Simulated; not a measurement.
# Sb_O in SrO (Fm-3m), charge 0

How does the lattice of SrO (Fm-3m) respond to Sb_O at charge 0, and which states lie at the filling edge? The model is a cell of 54 host atoms with 1 O taken out and 1 Sb put in.

Method: plane-wave PAW DFT, r2SCAN; relaxation and single points of a defect supercell.

### 1. Set-up

The cell holds 54 atoms: 27 Sr, 26 O and 1 Sb. Cell: a = 10.947 Å, b = 10.947 Å, c = 10.947 Å, α = 60.0°, β = 60.0°, γ = 60.0°. It derives from SrO (space group Fm-3m). Nearest the centre at fractional (0.667, 0.667, 0.333): Sb52 at 0.00 Å, Sr27 at 2.58 Å, Sr33 at 2.58 Å, Sr31 at 2.58 Å, Sr43 at 2.58 Å, Sr45 at 2.58 Å, Sr49 at 2.58 Å, O46 at 3.65 Å.

Screening for the image-charge correction: ε∞ = 3.86, ε0 = 21.43, computed on the host (DFPT, PBEsol, on the r2SCAN cell), and a cell off the functional's own equilibrium shifts the ionic part.

The cell's shortest repeat is 10.9 Å.

Spin is on, and the cell's moment is fixed at 1 μB.

### 2. Relaxing the atoms, r2SCAN

Random displacements of about 0.05 Å break the site symmetry at the start, so that the relaxation can reach a distorted minimum if there is one. Forces are taken at one point at (¼, ¼, ¼). The electron count is odd, so at least one spin is unpaired; this run locks the moment at 1 μB.

q0_M1.relax/input.yaml

```yaml
crystal:
  lattice:
    - [0.0, 7.74040792, 7.74040792]
    - [7.74040792, 0.0, 7.74040792]
    - [7.74040792, 7.74040792, 0.0]
  atoms:
    - { symbol: Sr, position: [0.16666667, 0.16666667, 0.16666667] }
    - { symbol: O, position: [0.0, 0.0, 0.0] }
    - { symbol: Sr, position: [0.16666667, 0.16666667, 0.5] }
    - { symbol: O, position: [0.0, 0.0, 0.33333333] }
    - { symbol: Sr, position: [0.16666667, 0.16666667, 0.83333333] }
    - { symbol: O, position: [0.0, 0.0, 0.66666667] }
    - { symbol: Sr, position: [0.16666667, 0.5, 0.16666667] }
    - { symbol: O, position: [0.0, 0.33333333, 0.0] }
    - { symbol: Sr, position: [0.16666667, 0.5, 0.5] }
    - { symbol: O, position: [0.0, 0.33333333, 0.33333333] }
    - { symbol: Sr, position: [0.16666667, 0.5, 0.83333333] }
    - { symbol: O, position: [0.0, 0.33333333, 0.66666667] }
    - { symbol: Sr, position: [0.16666667, 0.83333333, 0.16666667] }
    - { symbol: O, position: [0.0, 0.66666667, 0.0] }
    - { symbol: Sr, position: [0.16666667, 0.83333333, 0.5] }
    - { symbol: O, position: [0.0, 0.66666667, 0.33333333] }
    - { symbol: Sr, position: [0.16666667, 0.83333333, 0.83333333] }
    - { symbol: O, position: [0.0, 0.66666667, 0.66666667] }
    - { symbol: Sr, position: [0.5, 0.16666667, 0.16666667] }
    - { symbol: O, position: [0.33333333, 0.0, 0.0] }
    - { symbol: Sr, position: [0.5, 0.16666667, 0.5] }
    - { symbol: O, position: [0.33333333, 0.0, 0.33333333] }
    - { symbol: Sr, position: [0.5, 0.16666667, 0.83333333] }
    - { symbol: O, position: [0.33333333, 0.0, 0.66666667] }
    - { symbol: Sr, position: [0.5, 0.5, 0.16666667] }
    - { symbol: O, position: [0.33333333, 0.33333333, 0.0] }
    - { symbol: Sr, position: [0.5, 0.5, 0.5] }
    - { symbol: O, position: [0.33333333, 0.33333333, 0.33333333] }
    - { symbol: Sr, position: [0.5, 0.5, 0.83333333] }
    - { symbol: O, position: [0.33333333, 0.33333333, 0.66666667] }
    - { symbol: Sr, position: [0.5, 0.83333333, 0.16666667] }
    - { symbol: O, position: [0.33333333, 0.66666667, 0.0] }
    - { symbol: Sr, position: [0.5, 0.83333333, 0.5] }
    - { symbol: O, position: [0.33333333, 0.66666667, 0.33333333] }
    - { symbol: Sr, position: [0.5, 0.83333333, 0.83333333] }
    - { symbol: O, position: [0.33333333, 0.66666667, 0.66666667] }
    - { symbol: Sr, position: [0.83333333, 0.16666667, 0.16666667] }
    - { symbol: O, position: [0.66666667, 0.0, 0.0] }
    - { symbol: Sr, position: [0.83333333, 0.16666667, 0.5] }
    - { symbol: O, position: [0.66666667, 0.0, 0.33333333] }
    - { symbol: Sr, position: [0.83333333, 0.16666667, 0.83333333] }
    - { symbol: O, position: [0.66666667, 0.0, 0.66666667] }
    - { symbol: Sr, position: [0.83333333, 0.5, 0.16666667] }
    - { symbol: O, position: [0.66666667, 0.33333333, 0.0] }
    - { symbol: Sr, position: [0.83333333, 0.5, 0.5] }
    - { symbol: O, position: [0.66666667, 0.33333333, 0.33333333] }
    - { symbol: Sr, position: [0.83333333, 0.5, 0.83333333] }
    - { symbol: O, position: [0.66666667, 0.33333333, 0.66666667] }
    - { symbol: Sr, position: [0.83333333, 0.83333333, 0.16666667] }
    - { symbol: O, position: [0.66666667, 0.66666667, 0.0] }
    - { symbol: Sr, position: [0.83333333, 0.83333333, 0.5] }
    - { symbol: Sb, position: [0.66666667, 0.66666667, 0.33333333] }
    - { symbol: Sr, position: [0.83333333, 0.83333333, 0.83333333] }
    - { symbol: O, position: [0.66666667, 0.66666667, 0.66666667] }
  host:
    repeats: [3, 3, 3]
    atoms:
      - { symbol: Sr, position: [0.5, 0.5, 0.5] }
      - { symbol: O, position: [0.0, 0.0, 0.0] }
basis:
  ecutwfc: 500
  xc_grid: 2
hamiltonian:
  xc: r2scan
  pseudopotentials: { kind: paw, paw: { folder: soft_1 } }
kpoints:
  mp_grid: { grid: [1, 1, 1], shift: [0.25, 0.25, 0.25] }
magnetization:
  spin_polarized: true
  initial_magnetization: 1
  spin_locking: { lock_magnetization: hard }
scf:
  occupations: { method: fixed }
  max_iter: 60
output:
  forces: true
  charged_corrections:
    epsilon: 3.86
    static_epsilon: 21.43
    defect_position: [0.666667, 0.666667, 0.333333]
relax:
  f_tol: 0.02
  max_steps: 80
  random_displacement: { amplitude: 0.05, seed: 8928 }
checkpoint:
  write: "../q0_M1.relax.run"
  compress: false
  write_wavefunctions: true
  write_every: 100000
```

On the command line:

```console
> dft run input.yaml --threads 4 --pin off --max-ram 15073MiB --backend cpu --events-out ev --progress --plain --runs-dir out
```

Numbers of over 12 decimals in the logs are rounded to 6 here.

The log of the run:

```text
[... repeated set-up lines and file paths are left out, and long positions are rounded to six places ...]
Warning: This run holds its total moment fixed (magnetization.spin_locking.lock_magnetization: hard) and mixes its density by anderson or broyden (scf.mixing.algorithm, typed or taken by auto). [...]
Engine: dft, aarch64-unknown-linux-gnu
Pseudopotentials: kind: paw
Pseudopotential: Sr, paw, valence charge 10, recommended cutoff 500 eV (meta_gga), soft_1/Sr.paw
Pseudopotential: O, paw, valence charge 6, recommended cutoff 500 eV (meta_gga), soft_1/O.paw
Pseudopotential: Sb, paw, valence charge 15, recommended cutoff 500 eV (meta_gga), soft_1/Sb.paw
Functional definition: r2SCAN
  parameter k0 = 0.174
  parameter k1 = 0.065
  parameter a1 = 4.9479
  exchange = r2scan_x(k0 = k0, k1 = k1, a1 = a1)
  correlation = r2scan_c
Crystal: 54 atoms, lattice volume = 927.516 Å³
Basis set: ecut = 500 eV, 23505 PW (Γ), exchange–correlation on 160×160×160 points (8 copies of the dense FFT grid, shifted against one another)
Bands: 275, of which v1, the nominal top of the filled ones, is band 221 counted from 1 (220 counted from 0)
Symmetry: 1 space group operations
k-points: 1
Non-local potential: Sr, projectors of the file, l = 0: 3, l = 1: 2, l = 2: 2
Non-local potential: O, projectors of the file, l = 0: 2, l = 1: 2, l = 2: 1
Non-local potential: Sb, projectors of the file, l = 0: 2, l = 1: 2, l = 2: 2, l = 3: 1
PAW form: soft (Blöchl's): semilocal exchange-correlation on the pseudo side does not see the compensation charge
PAW frozen core: Sr, regenerated for the run's functional (the file was generated under x = pbe(κ = 0.804, μ = 0.219515), c = pbe(β = 0.066725))
PAW frozen core: O, regenerated for the run's functional (the file was generated under x = pbe(κ = 0.804, μ = 0.219515), c = pbe(β = 0.066725))
PAW frozen core: Sb, regenerated for the run's functional (the file was generated under x = pbe(κ = 0.804, μ = 0.219515), c = pbe(β = 0.066725))
PAW one-centre angular grid: Sr, 302 points (default); XC on 160 Gauss nodes
PAW one-centre angular grid: O, 302 points (default); XC on 160 Gauss nodes
PAW one-centre angular grid: Sb, 590 points (default); XC on 160 Gauss nodes
Initial density: superposition of atomic densities (chi_scale 0.1, normalization cell, long waves kept (reshape's long-wave potential 0.27 eV rms))
Starting moments: Σ|m| = 1 μB on 54 of 54 sites
Initial wavefunctions: pseudopotential atomic-orbital guess
Functional: x = r2scan, c = r2scan; τ floored in thin density (d = 2e-4 eV/Å³)
SCF iter   1: F=—  HF=-117354.155063 eV  |F-HF|=—  |Δ(HF+E_count)|=         —  Δρ=4.25e-2 (↑4.03e-2 ↓4.25e-2)  dr2=6.93e1  dr2_τ=5.78e-1  dr2_m=7.02e-2  M=1.000 μB ∫|m|=1.068 μB  β_m=1.20  ethr=3.10e-3  ⟨swp⟩=9.0  Hψ=2252  notcnv=0  defer=102
preconditioner: auto → Resta (q_TF=auto, 2.410 Å⁻¹)  ε∞=3.3  [insulator: Δε(μ)=0.020 eV  Ē_g=15.740 eV  n_scr=228 (ndim 8)  ℏωp=23.7 eV  f_vac=0.000  ε∞_Penn≈3.3]
spin=Collinear: Resta preconditioning applied to the charge; magnetization (m = ρ↑ − ρ↓) channel mixes plain (no charge-response kernel on spin).
SCF iter   2: F=—  HF=-117347.058681 eV  |F-HF|=—  |Δ(HF+E_count)|=    7.10e0  Δρ=1.67e-2 (↑1.60e-2 ↓1.67e-2)  dr2=1.29e1  dr2_τ=2.37e-1  dr2_m=1.40e-1  M=1.000 μB ∫|m|=1.253 μB  β_m=1.20  ethr=3.10e-3  ⟨swp⟩=5.0  Hψ=959  notcnv=0  defer=102  κ⁻¹=1.0e0(r=1)
SCF iter   3: F=—  HF=-117347.405579 eV  |F-HF|=—  |Δ(HF+E_count)|=   3.47e-1  Δρ=1.08e-2 (↑1.04e-2 ↓1.08e-2)  dr2=5.10e0  dr2_τ=4.03e-2  dr2_m=4.38e-2  M=1.000 μB ∫|m|=1.283 μB  β_m=1.20  ethr=2.93e-3  ⟨swp⟩=4.0  Hψ=773  notcnv=0  defer=104  κ⁻¹=6.8e-2(r=2)
SCF iter   4: F=—  HF=-117348.520328 eV  |F-HF|=—  |Δ(HF+E_count)|=    1.11e0  Δρ=6.60e-3 (↑6.60e-3 ↓6.50e-3)  dr2=1.86e0  dr2_τ=1.58e-2  dr2_m=1.06e-2  M=1.000 μB ∫|m|=1.259 μB  β_m=1.20  ethr=1.16e-3  ⟨swp⟩=3.5  Hψ=636  notcnv=0  defer=105  κ⁻¹=1.9e-2(r=3)
SCF iter   5: F=—  HF=-117348.906206 eV  |F-HF|=—  |Δ(HF+E_count)|=   3.86e-1  Δρ=2.75e-3 (↑2.75e-3 ↓2.75e-3)  dr2=2.04e-1  dr2_τ=3.54e-3  dr2_m=3.25e-3  M=1.000 μB ∫|m|=1.233 μB  β_m=1.20  ethr=4.21e-4  ⟨swp⟩=5.0  Hψ=991  notcnv=0  defer=104  κ⁻¹=2.9e-3(r=4)
SCF iter   6: F=—  HF=-117348.950959 eV  |F-HF|=—  |Δ(HF+E_count)|=   4.48e-2  Δρ=1.47e-3 (↑1.43e-3 ↓1.47e-3)  dr2=5.41e-2  dr2_τ=8.87e-4  dr2_m=3.45e-4  M=1.000 μB ∫|m|=1.200 μB  β_m=1.20  ethr=4.64e-5  ⟨swp⟩=3.5  Hψ=872  notcnv=0  defer=105  κ⁻¹=7.9e-4(r=5)
SCF iter   7: F=—  HF=-117348.965737 eV  |F-HF|=—  |Δ(HF+E_count)|=   1.48e-2  Δρ=6.58e-4 (↑6.43e-4 ↓6.58e-4)  dr2=1.02e-2  dr2_τ=2.01e-4  dr2_m=2.58e-4  M=1.000 μB ∫|m|=1.189 μB  β_m=1.20  ethr=1.23e-5  ⟨swp⟩=5.0  Hψ=632  notcnv=0  defer=105  κ⁻¹=1.2e-4(r=6)
SCF iter   8: F=—  HF=-117348.970951 eV  |F-HF|=—  |Δ(HF+E_count)|=   5.21e-3  Δρ=2.35e-4 (↑2.16e-4 ↓2.35e-4)  dr2=1.29e-3  dr2_τ=2.63e-5  dr2_m=2.53e-5  M=1.000 μB ∫|m|=1.191 μB  β_m=1.20  ethr=2.31e-6  ⟨swp⟩=4.5  Hψ=1392  notcnv=0  defer=105  κ⁻¹=2.8e-5(r=7)
SCF iter   9: F=—  HF=-117348.973297 eV  |F-HF|=—  |Δ(HF+E_count)|=   2.35e-3  Δρ=1.70e-4 (↑1.26e-4 ↓1.70e-4)  dr2=6.82e-4  dr2_τ=8.02e-6  dr2_m=1.41e-5  M=1.000 μB ∫|m|=1.191 μB  β_m=1.20  ethr=2.93e-7  ⟨swp⟩=3.0  Hψ=992  notcnv=0  defer=105  κ⁻¹=2.6e-6(r=8)
SCF iter  10: F=—  HF=-117348.973472 eV  |F-HF|=—  |Δ(HF+E_count)|=   1.75e-4  Δρ=1.08e-4 (↑8.12e-5 ↓1.08e-4)  dr2=3.70e-4  dr2_τ=1.92e-6  dr2_m=2.79e-6  M=1.000 μB ∫|m|=1.190 μB  β_m=1.20  ethr=1.55e-7  ⟨swp⟩=3.0  Hψ=1011  notcnv=0  defer=105  κ⁻¹=6.1e-6(r=8)
SCF iter  11: F=—  HF=-117348.973456 eV  |F-HF|=—  |Δ(HF+E_count)|=   1.61e-5  Δρ=5.14e-5 (↑5.14e-5 ↓4.85e-5)  dr2=1.20e-4  dr2_τ=4.39e-7  dr2_m=7.13e-7  M=1.000 μB ∫|m|=1.189 μB  β_m=1.20  ethr=8.38e-8  ⟨swp⟩=2.5  Hψ=931  notcnv=0  defer=105  κ⁻¹=8.9e-6(r=8)
SCF iter  12: F=—  HF=-117348.973440 eV  |F-HF|=—  |Δ(HF+E_count)|=   1.60e-5  Δρ=3.46e-5 (↑1.82e-5 ↓3.46e-5)  dr2=2.29e-5  dr2_τ=2.45e-7  dr2_m=2.57e-6  M=1.000 μB ∫|m|=1.189 μB  β_m=1.20  ethr=2.73e-8  ⟨swp⟩=3.0  Hψ=1020  notcnv=0  defer=105  κ⁻¹=3.2e-6(r=8)
SCF iter  13: F=—  HF=-117348.973456 eV  |F-HF|=—  |Δ(HF+E_count)|=   1.64e-5  Δρ=2.42e-5 (↑1.30e-5 ↓2.42e-5)  dr2=1.26e-5  dr2_τ=1.01e-7  dr2_m=1.03e-6  M=1.000 μB ∫|m|=1.190 μB  β_m=1.20  ethr=2.27e-9  ⟨swp⟩=6.0  Hψ=2238  notcnv=0  κ⁻¹=2.3e-5(r=8)
SCF iter  14: F=—  HF=-117348.973465 eV  |F-HF|=—  |Δ(HF+E_count)|=   8.39e-6  Δρ=1.12e-5 (↑1.03e-5 ↓1.12e-5)  dr2=2.18e-6  dr2_τ=4.98e-8  dr2_m=1.37e-7  M=1.000 μB ∫|m|=1.190 μB  β_m=1.20  ethr=2.27e-9  ⟨swp⟩=6.0  Hψ=2333  notcnv=0  κ⁻¹=2.4e-5(r=8)
[...]
SCF iter   3: F=—  HF=-117354.371130 eV  |F-HF|=—  |Δ(HF+E_count)|=   1.01e-4  Δρ=5.67e-5 (↑5.52e-5 ↓5.67e-5)  dr2=1.12e-4  dr2_τ=9.33e-7  dr2_m=1.04e-7  M=1.000 μB ∫|m|=1.198 μB  β_m=1.20  ethr=8.59e-8  ⟨swp⟩=2.5  Hψ=694  notcnv=0  defer=104  κ⁻¹=3.5e-2(r=2)
SCF iter   4: F=—  HF=-117354.371136 eV  |F-HF|=—  |Δ(HF+E_count)|=   6.06e-6  Δρ=2.25e-5 (↑1.88e-5 ↓2.25e-5)  dr2=1.24e-5  dr2_τ=2.03e-7  dr2_m=1.29e-7  M=1.000 μB ∫|m|=1.198 μB  β_m=1.20  ethr=2.54e-8  ⟨swp⟩=2.0  Hψ=775  notcnv=0  defer=104  κ⁻¹=2.1e-3(r=3)
SCF iter   5: F=—  HF=-117354.372892 eV  |F-HF|=—  |Δ(HF+E_count)|=   1.76e-3  Δρ=1.46e-5 (↑1.29e-5 ↓1.46e-5)  dr2=7.03e-6  dr2_τ=5.18e-8  dr2_m=3.64e-8  M=1.000 μB ∫|m|=1.198 μB  β_m=1.20  ethr=2.82e-9  ⟨swp⟩=2.5  Hψ=805  notcnv=0  defer=100  κ⁻¹=3.4e-4(r=4)
SCF iter   6: F=—  HF=-117354.372892 eV  |F-HF|=—  |Δ(HF+E_count)|=   2.37e-7  Δρ=5.90e-6 (↑5.38e-6 ↓5.90e-6)  dr2=1.81e-6  dr2_τ=9.05e-9  dr2_m=1.03e-8  M=1.000 μB ∫|m|=1.198 μB  β_m=1.20  ethr=1.59e-9  ⟨swp⟩=3.0  Hψ=920  notcnv=0  defer=100  κ⁻¹=1.1e-4(r=5)
SCF iter   7: F=—  HF=-117354.372891 eV  |F-HF|=—  |Δ(HF+E_count)|=   3.10e-7  Δρ=3.63e-6 (↑3.63e-6 ↓2.95e-6)  dr2=3.95e-7  dr2_τ=2.75e-9  dr2_m=9.42e-9  M=1.000 μB ∫|m|=1.198 μB  β_m=1.20  ethr=4.11e-10  ⟨swp⟩=2.5  Hψ=919  notcnv=0  defer=100  κ⁻¹=7.6e-5(r=6)
SCF iter   8: F=—  HF=-117354.372891 eV  |F-HF|=—  |Δ(HF+E_count)|=   8.91e-8  Δρ=2.42e-6 (↑1.34e-6 ↓2.42e-6)  dr2=1.40e-7  dr2_τ=7.25e-10  dr2_m=8.97e-9  M=1.000 μB ∫|m|=1.198 μB  β_m=1.20  ethr=8.97e-11  ⟨swp⟩=3.0  Hψ=999  notcnv=0  defer=100  κ⁻¹=1.5e-5(r=7)
SCF iter   9: F=—  HF=-117354.372891 eV  |F-HF|=—  |Δ(HF+E_count)|=   5.19e-8  Δρ=2.11e-6 (↑1.09e-6 ↓2.11e-6)  dr2=1.17e-7  dr2_τ=4.68e-10  dr2_m=5.30e-9  M=1.000 μB ∫|m|=1.198 μB  β_m=1.20  ethr=2.27e-11  ⟨swp⟩=5.0  Hψ=1923  notcnv=0  κ⁻¹=1.8e-6(r=8)
SCF iter  10: F=—  HF=-117354.372892 eV  |F-HF|=—  |Δ(HF+E_count)|=   7.41e-8  Δρ=1.13e-6 (↑8.95e-7 ↓1.13e-6)  dr2=3.87e-8  dr2_τ=3.06e-10  dr2_m=1.57e-9  M=1.000 μB ∫|m|=1.198 μB  β_m=1.20  ethr=2.27e-11  ⟨swp⟩=5.5  Hψ=2062  notcnv=0  κ⁻¹=1.8e-5(r=8)
SCF iter  11: F=-117354.372891 eV  HF=-117354.372891 eV  |F-HF|=1.28e-9  |Δ(HF+E_count)|=   1.87e-8  Δρ=6.59e-7 (↑6.03e-7 ↓6.59e-7)  dr2=8.34e-9  dr2_τ=1.64e-10  dr2_m=3.54e-10  M=1.000 μB ∫|m|=1.198 μB  ethr=8.77e-12  ⟨swp⟩=5.5  Hψ=2061  notcnv=0
SCF 6 converged in 11 iterations: F = -117354.372891 eV  dr2 = 8.34e-9
relax step   6: F+E_penalty+E_count = -117354.37289149 eV  Δ(F+E_penalty+E_count) = -1.390e-3 eV  max|allowed force component| = 1.688e-2 eV/Å  Δτ_max = 0.0042 Å  (11 SCF iters, accepted)
NSCF: frozen V_eff on 1 k-points
the band table was solved once a step of the walk had ended and its energy, with any forces and stress, was formed, with the checks that follow a solve (2941 applications of the Hamiltonian). They found nothing against the state; [...]
iter 1 solved again at ethr=1.92e-12 eV; its pass at ethr=3.10e-3 eV (dr2=8.48e-9 eV) is discarded
SCF iter   1: F=—  HF=-117354.372891 eV  |F-HF|=—  |Δ(HF+E_count)|=         —  Δρ=6.60e-7 (↑6.04e-7 ↓6.60e-7)  dr2=8.35e-9  dr2_τ=1.64e-10  dr2_m=3.55e-10  M=1.000 μB ∫|m|=1.198 μB  β_m=1.20  ethr=1.92e-12  ⟨swp⟩=2.0  Hψ=1919  notcnv=0
SCF iter   2: F=-117354.372891 eV  HF=-117354.372891 eV  |F-HF|=1.46e-10  |Δ(HF+E_count)|=  9.31e-10  Δρ=5.52e-7 (↑4.36e-7 ↓5.52e-7)  dr2=6.43e-9  dr2_τ=8.80e-11  dr2_m=2.41e-10  M=1.000 μB ∫|m|=1.198 μB  ethr=1.89e-12  ⟨swp⟩=3.5  Hψ=1319  notcnv=0
SCF 7 converged in 2 iterations: F = -117354.372891 eV  dr2 = 6.43e-9
NSCF: frozen V_eff on 1 k-points
the band table was solved once a step of the walk had ended and its energy, with any forces and stress, was formed, with the checks that follow a solve (1953 applications of the Hamiltonian). They found nothing against the state; [...]
SCF converged after 2 iterations
Stability not checked: this state was not tested for a lower state beside it, because the mixer in use, unlike msr1, does not test its closes by its own steps (another_mixer; see scf.mixing.algorithm and scf.lower_state_search)
Magnetization: 1.0000 μB (221.0000 up, 220.0000 down)
Absolute magnetization: 1.1951 μB (∫|ρ↑−ρ↓|, with the PAW one-centre terms)
Spin contamination: 0.0075 ħ² per cell (⟨S²⟩ above its minimum at these occupations)
Per-site moments (μB) at R_I (Å): [(-3.7297685905526115e-5, 1.048463), (0.0061242, 0.974877), (-4.194256393871618e-5, 1.048791), [... 51 left out ...]
Free energy (F): -117354.372891 eV
Harris-Foulkes:  -117354.372891 eV  (|F-HF|=1.46e-10)
Internal energy: -117354.372891 eV  (E = F + TS)
E sigma→0 (E₀):  -117354.372891 eV
Fermi energy:    9.400472 (↑ 9.238663, ↓ 9.400472) eV
--- Per-component energies (eV) ---
  E_band       = -1952.041637
  E_kinetic    = 10978.310941
  E_local      = -24978.738215  (includes V_loc(G=0)·N_el)
  E_nonlocal   = 8019.228264
  E_hartree    = 6882.589116
  E_xc         = -6457.357262
  E_vxc        = -7452.072284  (∫ρ·V_xc dr)
  E_paw        = -82066.771726  (= ΣΔE_a)
  E_vpaw       = -2709.363223  (= ΣTr[D̂ρ^β])
  E_aug_tail   = 0.007068  (compensation charges beyond the density's cutoff)
  E_vtau       = 425.407599  (kinetic-family band-sum trace: ∫τ·v_τ [+ j·A + Jᵃ·Aᵃ] dr)
  E_ewald      = -29727.373688
  E_core_change = -4.267390  (= ΣΔE_core)
  E_smearing   = -0.000000  (= −TS)
  E_closure    = 0.000000  (closes the sum)
  Σ components = -117354.372891   (vs F -117354.372891, Δ=0.00e0)
--- Forces (eV/Å), atoms counted from 1 ---
  atom   1  Sr     0.00481972     0.00151583     0.00252954
  atom   2  O     -0.01041742    -0.00486360     0.00434592
  [... 24 atoms left out ...]
  atom  27  Sr     0.00089889     0.00254926     0.00185068
  [... 3 atoms left out ...]
  atom  31  Sr    -0.01077393     0.00089354     0.00930240
  [... 1 atom left out ...]
  atom  33  Sr     0.00196793    -0.00719914    -0.00969443
  [... 2 atoms left out ...]
  atom  36  O     -0.01452794     0.00421763     0.00537767
  [... 6 atoms left out ...]
  atom  43  Sr    -0.01207326    -0.00746354     0.00682575
  [... 1 atom left out ...]
  atom  45  Sr     0.01581863    -0.00585838    -0.00752697
  [... 2 atoms left out ...]
  atom  48  O     -0.00042504     0.00065199     0.00627036
  atom  49  Sr     0.00005112    -0.00117857    -0.00818904
  [... 2 atoms left out ...]
  atom  52  Sb     0.01404811     0.00649546    -0.00323167
  [... 1 atom left out ...]
  atom  54  O     -0.01355788    -0.00095057    -0.00330119
  max |Σ_I F_I| component: 6.77e-3 eV/Å
--- Band table (eV) ---
  k-point 0 ↑: bands = ["-25.5638", "-25.5340", "-25.4907", "-25.4837", [... 267 left out ...] "15.8530", "15.8572", "15.9416", "16.1286"]
  k-point 0 ↓: bands = ["-25.5553", "-25.5178", "-25.4822", "-25.4743", [... 267 left out ...] "15.8594", "15.8608", "15.9458", "16.1495"]
--- Relaxed structure (6 steps of the walk, 6 accepted, 0 SCFs on fresh bases) ---
  F+E_penalty+E_count = -117354.37289149 eV   max|allowed force component| = 1.688e-2 eV/Å
  atoms:
    - { symbol: Sr, position: [0.167454, 0.166344, 0.167053] }
    - { symbol: O, position: [0.005800, 0.006010, -0.005730] }
    [... 24 atoms left out ...]
    - { symbol: Sr, position: [0.479882, 0.481277, 0.519593] }
    [... 3 atoms left out ...]
    - { symbol: Sr, position: [0.481584, 0.850281, 0.148222] }
    [... 1 atom left out ...]
    - { symbol: Sr, position: [0.481836, 0.851437, 0.520403] }
    [... 2 atoms left out ...]
    - { symbol: O, position: [0.325549, 0.666600, 0.674717] }
    [... 6 atoms left out ...]
    - { symbol: Sr, position: [0.853294, 0.480986, 0.146172] }
    [... 1 atom left out ...]
    - { symbol: Sr, position: [0.852812, 0.482634, 0.517857] }
    [... 2 atoms left out ...]
    - { symbol: O, position: [0.667463, 0.328622, 0.670168] }
    - { symbol: Sr, position: [0.854838, 0.851656, 0.146623] }
    [... 2 atoms left out ...]
    - { symbol: Sb, position: [0.667297, 0.666575, 0.332747] }
    [... 1 atom left out ...]
    - { symbol: O, position: [0.666976, 0.666745, 0.674304] }
```

The job ended after 7.7 min (4 threads of Arm Neoverse V2, shared host; peak memory 3.9 GiB).

(Continued in part 2 of 2.)

[Logs are printed without paths, hosts, clocks, repeated set-up lines and the standing remarks that a program may print on its own settings, such as how far it seeks lower states.]

[Hosts, paths, dates, database ids (printed as entryN), source tags and the programs' standing remarks are cut or masked in the printed files.]

[A defect's name tells the site on which it was built; relaxed atoms can leave that site.]

[For some hosts the program warned that the k-mesh of the response run may be too coarse for force constants and the static dielectric constant; such warnings are not shown here.]
